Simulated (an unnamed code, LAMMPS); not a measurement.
**Elastic response of amorphous Ge (66 atoms)**

How stiff is amorphous Ge (66 atoms)?

Main program and level: unnamed code; Kohn-Sham DFT, revPBE, PAW (set soft_1), plane waves.

**1. The structure**

The cell holds 66 atoms: 66 Ge. Its edges and angles: a = 11.531 Å, b = 11.531 Å, c = 11.531 Å, α = 90.0°, β = 90.0°, γ = 90.0°. 66 atoms (66 Ge) placed at random at 5.19 g/cm³, melted at 3500 K for 10 ps at fixed volume with the Tersoff potential (Tersoff, Phys. Rev. B 39, 5566 (1989)). Quenched from 3500 K to 300 K at 5 K/ps and fixed volume, held 5 ps, then minimised at fixed cell.

Limits known from the start: The quench rate of 5 K/ps is many orders above laboratory rates, so the cell is likely richer in defects and strain than a real sample. The starting topology of bonds comes from the classical model, and needn't be the one that DFT or experiment would give. Only the Γ point is sampled.

**2. Single point at the start**

The forces at the start show how far the geometry lies from a minimum of this functional.

Contents of input.yaml:

```yaml
crystal:
  lattice:
    - [11.5315, 0.0, 0.0]
    - [0.0, 11.5315, 0.0]
    - [0.0, 0.0, 11.5315]
  atoms:
    - { symbol: Ge, position: [0.92743, 0.30063, 0.59807] }
    - { symbol: Ge, position: [0.26348, 0.42163, 0.5903] }
    - { symbol: Ge, position: [0.73697, 0.63496, 0.12525] }
    - { symbol: Ge, position: [0.31646, 0.74808, 0.52164] }
    - { symbol: Ge, position: [0.14822, 0.53631, 0.75683] }
    - { symbol: Ge, position: [0.83397, 0.78183, 0.00749] }
    - { symbol: Ge, position: [0.56236, 0.02857, 0.97993] }
    - { symbol: Ge, position: [0.51436, 0.53108, 0.85496] }
    - { symbol: Ge, position: [0.33113, 0.20218, 0.30894] }
    - { symbol: Ge, position: [0.73878, 0.01726, 0.4233] }
    - { symbol: Ge, position: [0.82357, 0.65311, 0.82994] }
    - { symbol: Ge, position: [0.74606, 0.27793, 0.15573] }
    - { symbol: Ge, position: [0.79939, 0.6285, 0.50829] }
    - { symbol: Ge, position: [0.05383, 0.02853, 0.77357] }
    - { symbol: Ge, position: [0.69788, 0.69186, 0.32649] }
    - { symbol: Ge, position: [0.15459, 0.64167, 0.31796] }
    - { symbol: Ge, position: [0.03903, 0.82142, 0.07047] }
    - { symbol: Ge, position: [0.04888, 0.39649, 0.11437] }
    - { symbol: Ge, position: [0.45128, 0.94292, 0.1471] }
    - { symbol: Ge, position: [0.53231, 0.61347, 0.05715] }
    - { symbol: Ge, position: [0.38375, 0.76404, 0.05639] }
    - { symbol: Ge, position: [0.84424, 0.44818, 0.08355] }
    - { symbol: Ge, position: [0.08166, 0.93068, 0.25967] }
    - { symbol: Ge, position: [0.51443, 0.32216, 0.66097] }
    - { symbol: Ge, position: [0.41544, 0.31345, 0.1322] }
    - { symbol: Ge, position: [0.04158, 0.16373, 0.47887] }
    - { symbol: Ge, position: [0.18224, 0.30988, 0.41827] }
    - { symbol: Ge, position: [0.17549, 0.50992, 0.98169] }
    - { symbol: Ge, position: [0.19413, 0.68099, 0.11098] }
    - { symbol: Ge, position: [0.12019, 0.82502, 0.45078] }
    - { symbol: Ge, position: [0.5975, 0.88395, 0.31558] }
    - { symbol: Ge, position: [0.31544, 0.27318, 0.7546] }
    - { symbol: Ge, position: [0.14694, 0.01259, 0.58398] }
    - { symbol: Ge, position: [0.4636, 0.95761, 0.79238] }
    - { symbol: Ge, position: [0.88404, 0.12012, 0.11844] }
    - { symbol: Ge, position: [0.59623, 0.84827, 0.65751] }
    - { symbol: Ge, position: [0.44535, 0.50248, 0.22269] }
    - { symbol: Ge, position: [0.88002, 0.43984, 0.4458] }
    - { symbol: Ge, position: [0.64583, 0.34298, 0.83727] }
    - { symbol: Ge, position: [0.34505, 0.64004, 0.72364] }
    - { symbol: Ge, position: [0.79063, 0.91823, 0.60563] }
    - { symbol: Ge, position: [0.5907, 0.51092, 0.37659] }
    - { symbol: Ge, position: [0.47411, 0.88677, 0.48604] }
    - { symbol: Ge, position: [0.48607, 0.51843, 0.57604] }
    - { symbol: Ge, position: [0.0098, 0.37082, 0.77813] }
    - { symbol: Ge, position: [0.01551, 0.7037, 0.75216] }
    - { symbol: Ge, position: [0.32684, 0.80965, 0.8574] }
    - { symbol: Ge, position: [0.35232, 0.39662, 0.93704] }
    - { symbol: Ge, position: [0.94493, 0.77166, 0.56644] }
    - { symbol: Ge, position: [0.7582, 0.21337, 0.68888] }
    - { symbol: Ge, position: [0.58505, 0.238, 0.0215] }
    - { symbol: Ge, position: [0.34208, 0.08245, 0.65815] }
    - { symbol: Ge, position: [0.12378, 0.20759, 0.85756] }
    - { symbol: Ge, position: [0.24472, 0.05505, 0.18323] }
    - { symbol: Ge, position: [0.11566, 0.85259, 0.86974] }
    - { symbol: Ge, position: [0.32908, 0.56111, 0.40866] }
    - { symbol: Ge, position: [0.63491, 0.19621, 0.50433] }
    - { symbol: Ge, position: [0.83408, 0.4465, 0.8761] }
    - { symbol: Ge, position: [0.64891, 0.64168, 0.68576] }
    - { symbol: Ge, position: [0.92327, 0.06312, 0.3224] }
    - { symbol: Ge, position: [0.089, 0.18751, 0.06916] }
    - { symbol: Ge, position: [0.77562, 0.987, 0.97317] }
    - { symbol: Ge, position: [0.44347, 0.10295, 0.47112] }
    - { symbol: Ge, position: [0.05781, 0.45155, 0.3205] }
    - { symbol: Ge, position: [0.84256, 0.03701, 0.77227] }
    - { symbol: Ge, position: [0.71108, 0.3389, 0.36072] }
kpoints:
  mp_grid: { grid: [1, 1, 1] }
hamiltonian:
  xc: revpbe
  pseudopotentials: { kind: paw, paw: { folder: soft_1 } }
scf:
  occupations: { method: fermi_dirac, width: 0.05 }
output:
  forces: true
```

On the command line:

```
$ dft run input.yaml --threads 4 --pin off --max-ram 8192MiB --backend cpu --events-out ev --progress --plain --runs-dir out
```

Numbers of over 12 decimals in the logs are rounded to 6 here.

Output:

```text
[...]
Pseudopotentials: kind: paw
Pseudopotential: Ge, paw, valence charge 14, recommended cutoff 420 eV (normal), soft_1/Ge.paw
[... 5 lines on functional and potentials left out ...]
Crystal: 66 atoms, lattice volume = 1533.407 Å³
Basis set: ecut = 420 eV, 30047 PW (Γ), exchange–correlation on 160×160×160 points (8 copies of the dense FFT grid, shifted against one another)
Bands: 528, of which v1, the nominal top of the filled ones, is band 462 counted from 1 (461 counted from 0)
Symmetry: 1 space group operations
Space group: P1 (ITA 1), of the structure as read, at distance tolerance 1.2e-4 Å
k-points: 1
[... 4 lines on functional and potentials left out ...]
Initial density: superposition of atomic densities (chi_scale 0.1, normalization cell)
Initial wavefunctions: pseudopotential atomic-orbital guess
[...]
SCF iter   1: F=—  HF=-283724.033147 eV  |F-HF|=—  |Δ(HF+E_count)|=         —  Δρ=3.15e-2  dr2=1.46e1  ethr=3.10e-3  ⟨swp⟩=6.0  Hψ=1891  notcnv=0
preconditioner: auto → LDOS  [insulator: Δε(μ)=0.316 eV  Ē_g=21.352 eV  σ=0.050 eV  W_gap=0.92  n_scr=436 (ndim 8)  ℏωp=28.8 eV  f_vac=0.037  D(μ)=4.50/eV (n_scr^D=6)  ε∞_Penn≈2.8  β→1.0]
[...]
SCF iter   9: F=—  HF=-283723.269872 eV  |F-HF|=—  |Δ(HF+E_count)|=   2.95e-6  Δρ=4.44e-6  dr2=5.77e-7  ethr=7.98e-10  ⟨swp⟩=2.0  Hψ=945  notcnv=0  defer=44
SCF iter  10: F=-283723.269872 eV  HF=-283723.269872 eV  |F-HF|=4.02e-8  |Δ(HF+E_count)|=   4.22e-7  Δρ=1.57e-6  dr2=6.01e-8  ethr=1.08e-11  ⟨swp⟩=4.0  Hψ=1591  notcnv=0
SCF 1 converged in 10 iterations: F = -283723.269872 eV  dr2 = 6.01e-8
[...]
SCF converged after 10 iterations
Free energy (F): -283723.269872 eV
Harris-Foulkes:  -283723.269872 eV  (|F-HF|=4.02e-8)
Internal energy: -283723.192298 eV  (E = F + TS)
E sigma→0 (E₀):  -283723.231085 eV
Entropy (-TS):   -0.077575 eV (-1.175 meV/atom)
Fermi energy:    8.059882 eV
--- Per-component energies (eV) ---
[...]
Σ components = -283723.269872   (vs F -283723.269872, Δ=0.00e0)
--- Forces (eV/Å), atoms counted from 1 ---
  atom   1  Ge     0.16185389     0.11777761    -0.08663517
  atom   2  Ge    -0.32599620    -0.15366487     0.05764588
  atom   3  Ge    -0.05711565    -0.00354103     0.52449950
  atom   4  Ge    -0.34118772     0.02496167     0.11400244
[...]
atom  66  Ge     0.15871264    -0.28021734    -0.09677056
  max |Σ_I F_I| component: 1.06e-5 eV/Å
```

The job ended after 15 s (4 threads of Intel Xeon Platinum 8375C at 2.90GHz (Ice Lake), shared host; peak memory 2.3 GiB).

The r.m.s. force at the start is 0.22 eV/Å.

**3. Cell and atoms relaxed**

The cell is relaxed with the atoms, since the starting lattice needn't suit this functional.

Contents of input.yaml:

```yaml
crystal:
  lattice:
    - [11.5315, 0.0, 0.0]
    - [0.0, 11.5315, 0.0]
    - [0.0, 0.0, 11.5315]
  atoms:
    [... the 66 atom lines of step 2 ...]
kpoints:
  mp_grid: { grid: [1, 1, 1] }
hamiltonian:
  xc: revpbe
  pseudopotentials: { kind: paw, paw: { folder: soft_1 } }
scf:
  occupations: { method: fermi_dirac, width: 0.05 }
output:
  forces: true
relax:
  f_tol: 0.05
  max_steps: 150
  cell: {}
```

Output:

```text
[...]
Crystal: 66 atoms, lattice volume = 1533.407 Å³
Basis set: ecut = 420 eV, 30047 PW (Γ), exchange–correlation on 160×160×160 points (8 copies of the dense FFT grid, shifted against one another)
Bands: 555, of which v1, the nominal top of the filled ones, is band 462 counted from 1 (461 counted from 0)
Symmetry: 1 space group operations
[...]
k-points: 1
[...]
SCF iter   1: F=—  HF=-283724.032062 eV  |F-HF|=—  |Δ(HF+E_count)|=         —  Δρ=3.15e-2  dr2=1.46e1  ethr=3.10e-3  ⟨swp⟩=6.0  Hψ=1978  notcnv=0
[...]
SCF iter  10: F=-283723.269872 eV  HF=-283723.269872 eV  |F-HF|=4.07e-8  |Δ(HF+E_count)|=   4.23e-7  Δρ=1.57e-6  dr2=6.04e-8  ethr=1.08e-11  ⟨swp⟩=4.0  Hψ=1618  notcnv=0
SCF 1 converged in 10 iterations: F = -283723.269872 eV  dr2 = 6.04e-8
[...]
relax step   1: F+E_penalty+E_count = -283723.26987229 eV  Δ(F+E_penalty+E_count) = +0.000e0 eV  max|allowed force component| = 6.114e-1 eV/Å  Δτ_max = 0.0000 Å  P = +3.869 GPa  Ω = 1533.407 Å³  (10 SCF iters, dr2 threshold 1.00e-7 eV, accepted)
[... from here on, the SCF cycles and remarks between the steps are left out ...]
relax step   2: F+E_penalty+E_count = -283725.39021063 eV  Δ(F+E_penalty+E_count) = -2.120e0 eV  max|allowed force component| = 3.056e-1 eV/Å  Δτ_max = 0.1547 Å  P = -0.014 GPa  Ω = 1635.138 Å³  energy of the carried Pulay correction = -1.688e-2 eV  (7 SCF iters, dr2 threshold 6.60e-6 eV, accepted)
relax step   3: F+E_penalty+E_count = -283725.66045512 eV  Δ(F+E_penalty+E_count) = -2.702e-1 eV  max|allowed force component| = 1.962e-1 eV/Å  Δτ_max = 0.2000 Å  P = -0.142 GPa  Ω = 1632.446 Å³  energy of the carried Pulay correction = -1.644e-2 eV  (7 SCF iters, dr2 threshold 5.84e-6 eV, accepted)
relax step   4: F+E_penalty+E_count = -283725.74221065 eV  Δ(F+E_penalty+E_count) = -8.176e-2 eV  max|allowed force component| = 8.393e-2 eV/Å  Δτ_max = 0.0688 Å  P = -0.059 GPa  Ω = 1628.462 Å³  energy of the carried Pulay correction = -1.580e-2 eV  (6 SCF iters, dr2 threshold 2.41e-6 eV, accepted)
relax step   5: F+E_penalty+E_count = -283725.77114285 eV  Δ(F+E_penalty+E_count) = -2.893e-2 eV  max|allowed force component| = 7.961e-2 eV/Å  Δτ_max = 0.0443 Å  P = +0.008 GPa  Ω = 1626.053 Å³  energy of the carried Pulay correction = -1.541e-2 eV  (7 SCF iters, dr2 threshold 4.40e-7 eV, accepted)
relax step   6: F+E_penalty+E_count = -283725.79581496 eV  Δ(F+E_penalty+E_count) = -2.467e-2 eV  max|allowed force component| = 7.882e-2 eV/Å  Δτ_max = 0.0779 Å  P = +0.059 GPa  Ω = 1623.839 Å³  energy of the carried Pulay correction = -1.506e-2 eV  (7 SCF iters, dr2 threshold 3.96e-7 eV, accepted)
relax step   7: F+E_penalty+E_count = -283725.81006563 eV  Δ(F+E_penalty+E_count) = -1.425e-2 eV  max|allowed force component| = 6.892e-2 eV/Å  Δτ_max = 0.0668 Å  P = +0.055 GPa  Ω = 1624.384 Å³  energy of the carried Pulay correction = -1.514e-2 eV  (7 SCF iters, dr2 threshold 3.88e-7 eV, accepted)
relax step   8: F+E_penalty+E_count = -283725.83082786 eV  Δ(F+E_penalty+E_count) = -2.076e-2 eV  max|allowed force component| = 6.681e-2 eV/Å  Δτ_max = 0.1117 Å  P = +0.001 GPa  Ω = 1627.931 Å³  energy of the carried Pulay correction = -1.572e-2 eV  (7 SCF iters, dr2 threshold 2.97e-7 eV, accepted)
relax step   9: F+E_penalty+E_count = -283725.87646109 eV  Δ(F+E_penalty+E_count) = -4.563e-2 eV  max|allowed force component| = 1.282e-1 eV/Å  Δτ_max = 0.1982 Å  P = -0.065 GPa  Ω = 1633.834 Å³  energy of the carried Pulay correction = -1.667e-2 eV  (8 SCF iters, dr2 threshold 2.79e-7 eV, accepted)
relax step  10: F+E_penalty+E_count = -283725.94635474 eV  Δ(F+E_penalty+E_count) = -6.989e-2 eV  max|allowed force component| = 2.014e-1 eV/Å  Δτ_max = 0.1956 Å  P = -0.133 GPa  Ω = 1639.781 Å³  energy of the carried Pulay correction = -1.762e-2 eV  (7 SCF iters, dr2 threshold 1.03e-6 eV, accepted)
relax step  11: F+E_penalty+E_count = -283726.01069580 eV  Δ(F+E_penalty+E_count) = -6.434e-2 eV  max|allowed force component| = 3.069e-1 eV/Å  Δτ_max = 0.1943 Å  P = -0.148 GPa  Ω = 1643.342 Å³  energy of the carried Pulay correction = -1.819e-2 eV  (7 SCF iters, dr2 threshold 2.54e-6 eV, accepted)
relax step  12: F+E_penalty+E_count = -283726.10890373 eV  Δ(F+E_penalty+E_count) = -9.821e-2 eV  max|allowed force component| = 2.648e-1 eV/Å  Δτ_max = 0.1158 Å  P = -0.051 GPa  Ω = 1639.349 Å³  energy of the carried Pulay correction = -1.755e-2 eV  (6 SCF iters, dr2 threshold 5.89e-6 eV, accepted)
relax step  13: F+E_penalty+E_count = -283726.12777480 eV  Δ(F+E_penalty+E_count) = -1.887e-2 eV  max|allowed force component| = 2.431e-1 eV/Å  Δτ_max = 0.1973 Å  P = -0.031 GPa  Ω = 1640.948 Å³  energy of the carried Pulay correction = -1.781e-2 eV  (7 SCF iters, dr2 threshold 4.38e-6 eV, accepted)
relax step  14: F+E_penalty+E_count = -283726.17000569 eV  Δ(F+E_penalty+E_count) = -4.223e-2 eV  max|allowed force component| = 8.620e-2 eV/Å  Δτ_max = 0.0891 Å  P = -0.001 GPa  Ω = 1637.014 Å³  energy of the carried Pulay correction = -1.718e-2 eV  (6 SCF iters, dr2 threshold 3.69e-6 eV, accepted)
relax step  15: F+E_penalty+E_count = -283726.17816064 eV  Δ(F+E_penalty+E_count) = -8.155e-3 eV  max|allowed force component| = 2.795e-2 eV/Å  Δτ_max = 0.0353 Å  P = -0.001 GPa  Ω = 1637.092 Å³  energy of the carried Pulay correction = -1.719e-2 eV  (6 SCF iters, dr2 threshold 4.64e-7 eV, accepted)
relax step  16: F+E_penalty+E_count = -283726.20493747 eV  Δ(F+E_penalty+E_count) = -2.678e-2 eV  max|allowed force component| = 2.841e-2 eV/Å  Δτ_max = 0.0000 Å  P = +0.015 GPa  Ω = 1637.092 Å³  stress off target by 5.33e-2 GPa  SCF on the basis re-selected at this cell (its energy is not comparable with the rows above)  (8 SCF iters)
relax step  17: F+E_penalty+E_count = -283726.20769395 eV  Δ(F+E_penalty+E_count) = -2.756e-3 eV  max|allowed force component| = 2.021e-2 eV/Å  Δτ_max = 0.0194 Å  P = +0.005 GPa  Ω = 1637.297 Å³  energy of the carried Pulay correction = -2.773e-5 eV  (8 SCF iters, dr2 threshold 7.10e-9 eV, accepted)
relax step  18: F+E_penalty+E_count = -283726.20776294 eV  Δ(F+E_penalty+E_count) = -6.899e-5 eV  max|allowed force component| = 2.020e-2 eV/Å  Δτ_max = 0.0000 Å  P = +0.005 GPa  Ω = 1637.297 Å³  stress off target by 2.72e-2 GPa  SCF on the basis re-selected at this cell (its energy is not comparable with the rows above)  (4 SCF iters)
[...]
SCF converged after 4 iterations
Free energy (F): -283726.207763 eV
[...]
Internal energy: -283726.127955 eV  (E = F + TS)
E sigma→0 (E₀):  -283726.167859 eV
Entropy (-TS):   -0.079808 eV (-1.209 meV/atom)
Fermi energy:    7.181146 eV
[...]
--- Forces (eV/Å), atoms counted from 1 ---
  atom   1  Ge     0.00089205    -0.00173837    -0.00000033
  atom   2  Ge     0.00013621     0.00557631    -0.00152131
  atom   3  Ge    -0.00139199    -0.00467584    -0.00566919
  atom   4  Ge    -0.00456051    -0.00838037     0.00331227
  atom   5  Ge     0.00149279    -0.00579113    -0.00115233
  atom   6  Ge     0.00192673     0.00450537     0.00233301
  atom   7  Ge     0.00199054    -0.00110594    -0.00596463
  atom   8  Ge    -0.00847845    -0.00790283    -0.00876213
  atom   9  Ge    -0.00031408    -0.00393633    -0.00128410
  atom  10  Ge    -0.00328979    -0.00268090     0.00305407
  atom  11  Ge    -0.00441927     0.00166230    -0.00036839
  atom  12  Ge     0.00049523    -0.00126606     0.00293808
  atom  13  Ge     0.00117727    -0.00044148    -0.00430727
  atom  14  Ge     0.00028996     0.00295034    -0.00672065
[...]
atom  65  Ge    -0.00301847    -0.00485167    -0.00454930
  atom  66  Ge    -0.00308977    -0.00328079    -0.00479188
  max |Σ_I F_I| component: 2.93e-6 eV/Å
--- Stress (GPa, compression-positive) ---
        0.003506      -0.008251      -0.007372
       -0.008251      -0.000883       0.015039
       -0.007372       0.015039       0.012688
  P = ⅓ Tr σ = 0.0051 GPa (0.051 kbar)
--- Relaxed structure (16 steps of the walk, 16 accepted, 2 SCFs on fresh bases) ---
  F+E_penalty+E_count = -283726.20776294 eV   max|allowed force component| = 2.020e-2 eV/Å   (the final SCF, on the basis selected at the relaxed cell)
  cell:  # Å, volume = 1637.2974 Å³
    - [11.949474, 0.102670, 0.225383]
    - [0.102670, 12.189965, -0.089850]
    - [0.225383, -0.089850, 11.246015]
  atoms:
    - { symbol: Ge, position: [0.920402, 0.293940, 0.602570] }
    - { symbol: Ge, position: [0.246604, 0.389272, 0.616398] }
    - { symbol: Ge, position: [0.734992, 0.631156, 0.143257] }
    - { symbol: Ge, position: [0.322624, 0.771397, 0.482477] }
[...]
- { symbol: Ge, position: [0.711878, 0.339434, 0.367739] }
```

The job ended after 4.4 min (4 threads; peak memory 2.5 GiB).

The relaxation converged after 16 steps, with a largest force component of 0.020 eV/Å.

**4. Single point at the relaxed geometry**

One more single point at the end of the walk gives the fuller output and checks the residual forces.

Contents of input.yaml:

```yaml
crystal:
  lattice:
    - [11.94947, 0.10267, 0.22538]
    - [0.10267, 12.18997, -0.08985]
    - [0.22538, -0.08985, 11.24602]
  atoms:
    - { symbol: Ge, position: [0.9204, 0.29394, 0.60257] }
    - { symbol: Ge, position: [0.2466, 0.38927, 0.6164] }
    - { symbol: Ge, position: [0.73499, 0.63116, 0.14326] }
    - { symbol: Ge, position: [0.32262, 0.7714, 0.48248] }
    - { symbol: Ge, position: [0.14071, 0.54304, 0.75961] }
    - { symbol: Ge, position: [0.84296, 0.78252, 0.03246] }
    [... 54 atom lines left out ...]
    - { symbol: Ge, position: [0.08983, 0.19393, 0.07717] }
    - { symbol: Ge, position: [0.78065, 0.98063, 0.98888] }
    - { symbol: Ge, position: [0.45388, 0.12298, 0.4742] }
    - { symbol: Ge, position: [0.056, 0.44772, 0.33078] }
    - { symbol: Ge, position: [0.83972, 0.03115, 0.7745] }
    - { symbol: Ge, position: [0.71188, 0.33943, 0.36774] }
kpoints:
  mp_grid: { grid: [1, 1, 1] }
hamiltonian:
  xc: revpbe
  pseudopotentials: { kind: paw, paw: { folder: soft_1 } }
scf:
  occupations: { method: fermi_dirac, width: 0.05 }
output:
  forces: true
  stress: true
  populations: true
  dos:
    method: { smearing: { sigma: 0.1 } }
    de: 0.1
    projected: { site_lists: { Ge: [Ge] } }
  eigenvalues: true
  write_density: true
  write_potential: true
  volumetric_format: npy
```

Output:

```text
[...]
Crystal: 66 atoms, lattice volume = 1637.298 Å³
Basis set: ecut = 420 eV, 31971 PW (Γ), exchange–correlation on 160×180×160 points (8 copies of the dense FFT grid, shifted against one another)
Bands: 555, of which v1, the nominal top of the filled ones, is band 462 counted from 1 (461 counted from 0)
Symmetry: 1 space group operations
[...]
k-points: 1
[...]
SCF iter   1: F=—  HF=-283726.970854 eV  |F-HF|=—  |Δ(HF+E_count)|=         —  Δρ=2.94e-2  dr2=1.48e1  ethr=3.10e-3  ⟨swp⟩=6.0  Hψ=1991  notcnv=0
[...]
SCF iter  11: F=-283726.207759 eV  HF=-283726.207759 eV  |F-HF|=2.57e-8  |Δ(HF+E_count)|=   1.68e-7  Δρ=1.33e-6  dr2=7.84e-8  ethr=1.08e-11  ⟨swp⟩=14.0  Hψ=3824  notcnv=0
SCF 1 converged in 11 iterations: F = -283726.207759 eV  dr2 = 7.84e-8
[...]
SCF converged after 11 iterations
Free energy (F): -283726.207759 eV
[...]
Internal energy: -283726.127962 eV  (E = F + TS)
E sigma→0 (E₀):  -283726.167860 eV
Entropy (-TS):   -0.079797 eV (-1.209 meV/atom)
Fermi energy:    7.181156 eV
[...]
--- Forces (eV/Å), atoms counted from 1 ---
  atom   1  Ge     0.00096541    -0.00186680    -0.00012517
  atom   2  Ge     0.00047695     0.00586659    -0.00143238
  atom   3  Ge    -0.00109873    -0.00504030    -0.00585929
  atom   4  Ge    -0.00390254    -0.00853370     0.00290948
  atom   5  Ge     0.00147383    -0.00614110    -0.00142919
  atom   6  Ge     0.00190321     0.00495079     0.00273394
  atom   7  Ge     0.00215940    -0.00095185    -0.00615839
  atom   8  Ge    -0.00825220    -0.00838055    -0.00915588
  atom   9  Ge    -0.00001842    -0.00304270    -0.00094810
  atom  10  Ge    -0.00350485    -0.00314212     0.00295743
  atom  11  Ge    -0.00413131     0.00146673    -0.00093394
  atom  12  Ge     0.00052944    -0.00102156     0.00297011
  atom  13  Ge     0.00098213    -0.00026543    -0.00435012
  atom  14  Ge     0.00076060     0.00230027    -0.00626647
[...]
atom  65  Ge    -0.00331249    -0.00525957    -0.00435636
  atom  66  Ge    -0.00292321    -0.00263579    -0.00482187
  max |Σ_I F_I| component: 3.25e-5 eV/Å
--- Stress (GPa, compression-positive) ---
        0.003454      -0.008286      -0.007478
       -0.008286      -0.001225       0.015079
       -0.007478       0.015079       0.013216
  P = ⅓ Tr σ = 0.0051 GPa (0.051 kbar)
--- Band table (eV) ---
[...]
--- Löwdin populations: 66 sites ---
  site symbol       q [e]
     0     Ge     13.9921
     1     Ge     13.9317
     2     Ge     13.9565
[...]
65     Ge     13.9805
  spilling = 0.002078 (of n_electrons = 924.000000)
```

Elapsed: 28 s, on 4 threads; peak memory 2.6 GiB; 1.7 min of CPU time.

Numbers from this run:

```
free energy                             : -283726.2078 eV
free energy per atom                    : -4298.8819 eV/atom
SCF cycles                              : 11
pressure                                : 0.005148 GPa
r.m.s. force component                  : 0.00487 eV/Å
longest force                           : 0.02051 eV/Å
Fermi energy                            : 7.181 eV
levels partly filled by over 2 per cent : 3
spilling of the projection              : 0.002078
```

(Continued in part 2 of 2.)

[Logs are printed without paths, hosts, clocks, repeated set-up lines and the standing remarks that a program may print on its own settings, such as how far it seeks lower states.]

[Hosts, paths, dates, database ids (printed as entryN), source tags and the programs' standing remarks are cut or masked in the printed files.]
